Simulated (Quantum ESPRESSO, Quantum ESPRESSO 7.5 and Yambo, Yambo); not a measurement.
**SiC (P6_3mc): one start, several treatments of the self-energy**

How much does the gap of SiC (P6_3mc) depend on the approximation to the self-energy?

Calculated with Quantum ESPRESSO 7.5 and Yambo 5.3.0; PBE and many-body steps on it, plane waves.

**The experiments to reproduce.**

- Gap 3.26 eV: band gap at cryogenic temperature; bulk crystal (literature value) (quoted in “Silicon carbide diodes for neutron detection”, 2020, arxiv:2009.14696).

- Gap 3.285 eV: band gap at low temperature, quoted from earlier experiments; bulk crystal (quoted in “Excitation properties of the divacancy in 4H-SiC”, 2018, arxiv:1804.01167).

- Gap 3.2 eV: experimental band gap quoted from earlier work; bulk crystal (quoted in “Local vibrational modes of Si vacancy spin qubits in SiC”, 2020, arxiv:2002.00067).

## 1. The structure

The structure is hexagonal, space group P6_3mc (No. 186). Conventional cell: a = 3.076 Å, b = 3.076 Å, c = 10.071 Å, α = 90.00°, β = 90.00°, γ = 120.00°. Nearest to Si lie 4 C at 1.88 to 1.89 Å. Nearest to C lie 4 Si at 1.88 to 1.89 Å. Nearest to C lie 4 Si at 1.88 to 1.89 Å. Farther neighbours are not listed.

The cell and positions are those that the Materials Project relaxed with its own functionals (PBE, PBE+U or r2SCAN), kept fixed.

## 2. Empty states on the mesh, 3×3×2 mesh, 989 bands

This step: Quantum ESPRESSO 7.5; DFT, PBE, plane waves, norm-conserving pseudopotentials.

The sums over transitions need many empty states on a uniform mesh; this step solves for them.

pw.in reads:

```
&control
  calculation = 'nscf'
  prefix = 'x'
  outdir = 'o'
  pseudo_dir = 'pseudo'
/
&system
  ibrav = 0
  nat = 8
  ntyp = 2
  ecutwfc = 74.0
  nbnd = 989
  force_symmorphic = .true.
/
&electrons
  conv_thr = 1e-9
  electron_maxstep = 80
  diago_full_acc = .true.
  diago_thr_init = 5e-6
/
ATOMIC_SPECIES
  Si 28.085 Si.upf
  C 12.011 C.upf
CELL_PARAMETERS angstrom
  3.0756941497 -0.0000000000 0.0000000000
  -1.5378470748 2.6636292679 0.0000000000
  0.0000000000 0.0000000000 10.0706464800
ATOMIC_POSITIONS crystal
  Si 0.6666666667 0.3333333333 0.9378419800
  Si 0.3333333333 0.6666666667 0.4378419800
  Si 0.0000000000 0.0000000000 0.6878943800
  Si 0.0000000000 0.0000000000 0.1878943800
  C 0.6666666667 0.3333333333 0.7498025900
  C 0.3333333333 0.6666666667 0.2498025900
  C 0.0000000000 0.0000000000 0.5004600500
  C 0.0000000000 0.0000000000 0.0004600500
K_POINTS automatic
  3 3 2 0 0 0
```

Command:

```bash
$ OMP_NUM_THREADS=1 mpirun -n 4 pw.x -nk 4 -in pw.in > pw.out
```

What it wrote:

```text
Program PWSCF v.7.5 starts

     This program is part of the open-source Quantum ESPRESSO suite
     for quantum simulation of materials; please cite
         "P. Giannozzi et al., J. Phys.:Condens. Matter 21 395502 (2009);
         "P. Giannozzi et al., J. Phys.:Condens. Matter 29 465901 (2017);
         "P. Giannozzi et al., J. Chem. Phys. 152 154105 (2020);
     in publications or presentations arising from this work. More details at

     Atomic positions and unit cell read from directory:
     o/x.save/

     Message from routine setup:
[...]
44.2840  44.4361  44.9853  45.4475  46.1016  46.3343  47.6355  47.8242
     [... 112 further rows ...]
   291.1230 291.3975 291.6252 291.8997 292.2242 292.3363 292.7928 292.9916
   293.1460 293.4069 293.4769 293.6074 293.6232

          k = 0.0000 0.3849-0.1527 (  5978 PWs)   bands (ev):

     [... further k-points ...]

     highest occupied, lowest unoccupied level (ev):     9.6071   12.6184

     XML data file, pseudopotentials, collected wavefunctions

=------------------------------------------------------------------------------=
   JOB DONE.
=------------------------------------------------------------------------------=
```

Wall time 5.8 min (4 MPI ranks of Arm Neoverse V2, shared host); peak memory 2.7 GiB.

Numbers from this step:

```yaml
gap: 3.011 eV
k_of_the_valence_top: 0, 0, 0
k_of_the_conduction_bottom: 0, 0.3333, 0
least_direct_gap: 3.856 eV
k_points_computed: 6
lowest_point_of_the_top_converged_band_above_the_valence_top: 279.4841 eV
```

On this mesh the gap is 3.011 eV.

The density comes from a self-consistent run that is not shown.

## 3. Conversion and set-up

This step: Yambo 5.3.0; conversion and set-up on PBE, plane waves, norm-conserving pseudopotentials.

The states are converted to the many-body program's format and the q mesh is built.

Command:

```bash
$ (cd o/x.save; p2y > p2y.log; mv SAVE ../..); yambo > setup.log
```

What it wrote:

```text
 Yambo, version 5.3.0

 [02] CORE Variables Setup
 =========================

  [02.01] Unit cells
  ==================

  Cell kind             :  HCP
  Atoms in the cell     :  Si  C
  number of Si atoms    :   4
  number of C  atoms    :   4

  List of atomic masses
  Mass of Si    :  28.08500
  Mass of C     :  12.01100

  List of atomic coordinates    : [cc]
  Si1       :   2.90611   1.67784  17.84785  order 1
  Si2       : -0.22762E-09   3.3557       8.3325      order 2
  Si3       :   0.00000   0.00000  13.09116  order 3
[...]
IBZ Q-points                                      :   6
 BZ  Q-points                                      :  18

 K/Q-points units:
 rlu = crystal or reduced units; cc = cartesian coordinates; iku = interal k-units

 Q [1]          [rlu]:  0.000000  0.000000  0.000000
 Q [2]          [rlu]:  0.000000  0.000000 -0.500000
 Q [3]          [rlu]:  0.31044E-17  0.33333       0.0000
 Q [4]          [rlu]:  0.31044E-17  0.33333     -0.50000
 Q [5]          [rlu]:  0.333333  0.333333  0.000000
 Q [6]          [rlu]:  0.333333  0.333333 -0.500000

  [03.01] X indexes
  =================

   [03.01.01] Sigma indexes
   ========================

 [06] Game Over & Game summary
```

## 4. G0W0, Godby-Needs plasmon pole

G0W0 replaces the xc potential by the self-energy, built once from these orbitals. Only a window of levels is corrected, while the sums run over the empty bands that the input names.

This step: G0W0 on PBE, plane waves, norm-conserving pseudopotentials.

gw2.in reads:

```
HF_and_locXC
gw0
dyson
ppa
em1d
rim_cut
RandQpts= 1000000
RandGvec= 1 RL
EXXRLvcs= 74 Ry
VXCRLvcs= 296 Ry
Chimod= "HARTREE"
% BndsRnXp
 1 | 413 |
%
NGsBlkXp= 17 Ry
% LongDrXp
 1 | 1 | 1 |
%
% GbndRnge
 1 | 413 |
%
DysSolver= "n"
ExtendOut
PPAPntXp= 27.21138 eV
% QPkrange
 1 | 1 | 15 | 18 |
 3 | 3 | 15 | 18 |
%
```

Command:

```bash
$ OMP_NUM_THREADS=1 mpirun -n 4 yambo -F gw2.in -J gw2 -C gw2 > gw2.log
```

What it wrote:

```text
 Yambo, version 5.3.0

 [02] CORE Variables Setup
 =========================

  [... cell, symmetries and grids as in the set-up ...]

  [02.05] Energies & Occupations
  ==============================

  [X] === General ===
  [X] Electronic Temperature                        :  0.000000  0.000000 [eV K]
  [X] Bosonic    Temperature                        :  0.000000  0.000000 [eV K]
  [X] Finite Temperature mode                       : no
  [X] El. density                                   :  0.38786E+24 [cm-3]
  [X] Fermi Level                                   :  9.607050 [eV]

  [X] === Gaps and Widths ===
  [X] Conduction Band Min                           :  3.011370 [eV]
  [X] Valence Band Max                              :  0.000000 [eV]
  [X] Filled Bands                                  :  16
  [X] Empty Bands                                   :    17   989
  [X] Direct Gap                                    :  3.856449 [eV]
  [X] Direct Gap localized at k                     :  3
  [X] Indirect Gap                                  :  3.011370 [eV]
  [X] Indirect Gap between kpts                     :  1  3
  [X] Last valence band width                       :  2.457014 [eV]
  [X] 1st conduction band width                     :  2.308218 [eV]

 [03] Transferred momenta grid and indexing
 ==========================================

 IBZ Q-points                                      :   6
 BZ  Q-points                                      :  18

 K/Q-points units:
 rlu = crystal or reduced units; cc = cartesian coordinates; iku = interal k-units

 Q [1]          [rlu]:  0.000000  0.000000  0.000000
 Q [2]          [rlu]:  0.000000  0.000000 -0.500000
 Q [3]          [rlu]:  0.31044E-17  0.33333       0.0000
 Q [4]          [rlu]:  0.31044E-17  0.33333     -0.50000
 Q [5]          [rlu]:  0.333333  0.333333  0.000000
 Q [6]          [rlu]:  0.333333  0.333333 -0.500000

 [04] Coloumb potential Random Integration (RIM)
 ===============================================

  [04.01] RIM initialization
  ==========================

  * Diagonal components only detected *

  8 x (sBL volume)        :  0.198010 [a.u.]
  sBZ random points       :  1000000
  Points outside the sBZ  :   7994252
  RL volume               :  0.445522 [a.u.]
  Integrated volume       :  0.445842 [a.u.]

  [04.02] RIM integrals
  =====================

  Gamma point sphere radius             :  0.105725 [a.u.]
  Points outside the sphere             :   812974
  [Int_sBZ(q=0) 1/q^2]*(Vol_sBZ)^(-1/3) =:  7.219046
                                 should be <:  7.795600

  Summary of Coulomb integrals for non-metallic bands |Q|[au] RIM/Bare

  Q [1] 0.100000E-4 0.926041 * Q [2] 0.165080 0.635036
  Q [3] 0.416089 1.145420 * Q [4] 0.447640 1.089992
  Q [5] 0.720687 1.044714 * Q [6] 0.739352 1.038534

 [WARNING] [Xp] User bands 1-413 break level degeneracy

 [05] Dipoles
 ============

  [05.01] Setup: observables and procedures
  =========================================

  [WARNING] [x,Vnl] slows the Dipoles computation. To neglect it rename the ns.kb_pp file

 [06] Dynamic Dielectric Matrix (PPA)
 ====================================

 [WR./gw2//ndb.pp]---------------------------------------------------------------
  Brillouin Zone Q/K grids (IBZ/BZ)                :   6  18   6  18
  RL vectors                                       :   7575 [WF]
  Coulomb cutoff potential                         : none
  Electronic Temperature                           :  0.000000 [K]
  Bosonic    Temperature                           :  0.000000 [K]
  PPA    diel. fun.  energies                      : Perdew, Burke & Ernzerhof(X)+Perdew, Burke & Ernzerhof(C)
  wavefunctions                                    : Perdew, Burke & Ernzerhof(X)+Perdew, Burke & Ernzerhof(C)
  Global Gauge                                     : length
  X matrix size                                    :   661
  X band range                                     :     1   413
  X e/h energy range                               : -1.000000 -1.000000 [eV]
  X Time ordering                                  : R
  X Hxc Kernel                                     : HARTREE
  X Drude frequency                                :  0.000000  0.000000
  X poles                                          :  100.0000 [o/o]
  RL vectors in the sum                            :   7575
  [r,Vnl] included                                 : yes
  Field direction                                  :  0.577350E-5  0.577350E-5  0.577350E-5
  BZ energy Double Grid                            : no
  BZ energy DbGd points                            : 0
  BZ Q point size factor                           : -1.000000
  X Optical Averaged directions                    : none

 [07] Local Exchange-Correlation + Non-Local Fock
 ================================================

 [VXC] Plane waves :   47781
 [EXS] Plane waves :   5987

 QP @ state[ 1 ] K range:  1  1
 QP @ state[ 1 ] b range:  15  18
 QP @ state[ 2 ] K range:  3  3
 QP @ state[ 2 ] b range:  15  18

 [xc] Functional : Perdew, Burke & Ernzerhof(X)+Perdew, Burke & Ernzerhof(C)
 [xc] LIBXC used to calculate xc functional
  PP Number of Atomic Species                      :  2
  NLCC RL compoments                               :   47781
  PP Number of Atomic Species                      :  2
  NLCC RL compoments                               :   47781

 [xc] E_xc :  -12.24063 [Ha]
      E_xc :  -24.48127 [Ry]

  Local XC kind (lXC) : Perdew, Burke & Ernzerhof(X)+Perdew, Burke & Ernzerhof(C)
  Non-Local XC kind (nlXC) : Hartree-Fock

  Corrections @ K [1] :  [eV]
 <15|nlXC|15> = -18.27240 -0.13262E-17 <15|lXC|15> = -15.02830 -0.37762E-15
 <16|nlXC|16> = -18.27292  0.65488E-18 <16|lXC|16> = -15.02830  0.37766E-15
 <17|nlXC|17> = -6.581981  0.14091E-17 <17|lXC|17> = -12.10234 -0.32847E-21
 <18|nlXC|18> = -6.394354 -0.61891E-17 <18|lXC|18> = -12.01083 -0.37759E-15

  Corrections @ K [3] :  [eV]
 <15|nlXC|15> = -17.23272 -0.12826E-16 <15|lXC|15> = -14.05953  0.94417E-16
 <16|nlXC|16> = -18.17055  0.22131E-16 <16|lXC|16> = -14.66267 -0.94475E-16
 <17|nlXC|17> = -6.013719 -0.63037E-18 <17|lXC|17> = -10.76830  0.18882E-15
 <18|nlXC|18> = -6.131333 -0.24900E-17 <18|lXC|18> = -10.83706 -0.16227E-16

 [08] Dyson equation: Newton solver
 ==================================

  [08.01] G0W0 (W PPA)
  ====================

  [  GW  ] Bands range     :     1   413
  [GW/PPA] G damping       :  0.100000 [eV]

  QP @ state[ 1 ] K range:  1  1
  QP @ state[ 1 ] b range:  15  18
  QP @ state[ 2 ] K range:  3  3
  QP @ state[ 2 ] b range:  15  18

   Sc/G bands                                       :     1   413
   Sc/G damping                                     :  0.100000 ev
   Sc bands terminator                              : no
   Sx RL components                                 :   5987

   QP @ state[ 1 ] K range                          :  1  1
   QP @ state[ 1 ] b range                          :  15  18
   QP @ state[ 2 ] K range                          :  3  3
   QP @ state[ 2 ] b range                          :  15  18
   GF energies kind                                 : Perdew, Burke & Ernzerhof(X)+Perdew, Burke & Ernzerhof(C)
   GF WF`s kind                                     : Perdew, Burke & Ernzerhof(X)+Perdew, Burke & Ernzerhof(C)
   Xs energies kind                                 : Perdew, Burke & Ernzerhof(X)+Perdew, Burke & Ernzerhof(C)
   Xs WF`s kind                                     : Perdew, Burke & Ernzerhof(X)+Perdew, Burke & Ernzerhof(C)

 [11] Game Over & Game summary
```

This step gave:

| Property | Result |
| --- | --- |
| G0W0 gap on the points computed | 3.875 eV |
| starting gap on the mesh | 3.011 eV |
| k of the valence top | 0, 0, 0 |
| k of the conduction bottom | 0, 0.3333, 0 |
| least direct G0W0 gap on the computed points | 4.818 eV |
| Z at the valence top | 0.7904 |
| Z at the conduction bottom | 0.8141 |

The gap on the mesh goes from 3.01 eV to 3.87 eV, a correction of +0.86 eV.

(Part 1 of 2 ends here.)

[Paths, hosts, dates, memory and timing lines, banners, echoed tables and standing remarks are left out of the program output.]

[Logs are printed without paths, hosts, clocks, repeated set-up lines and the standing remarks that a program may print on its own settings, such as how far it seeks lower states.]

[Runs of the session that timed out or met a known fault of the program may be left out.]

[Hosts, paths, dates, database ids (printed as entryN), source tags and the programs' standing remarks are cut or masked in the printed files.]
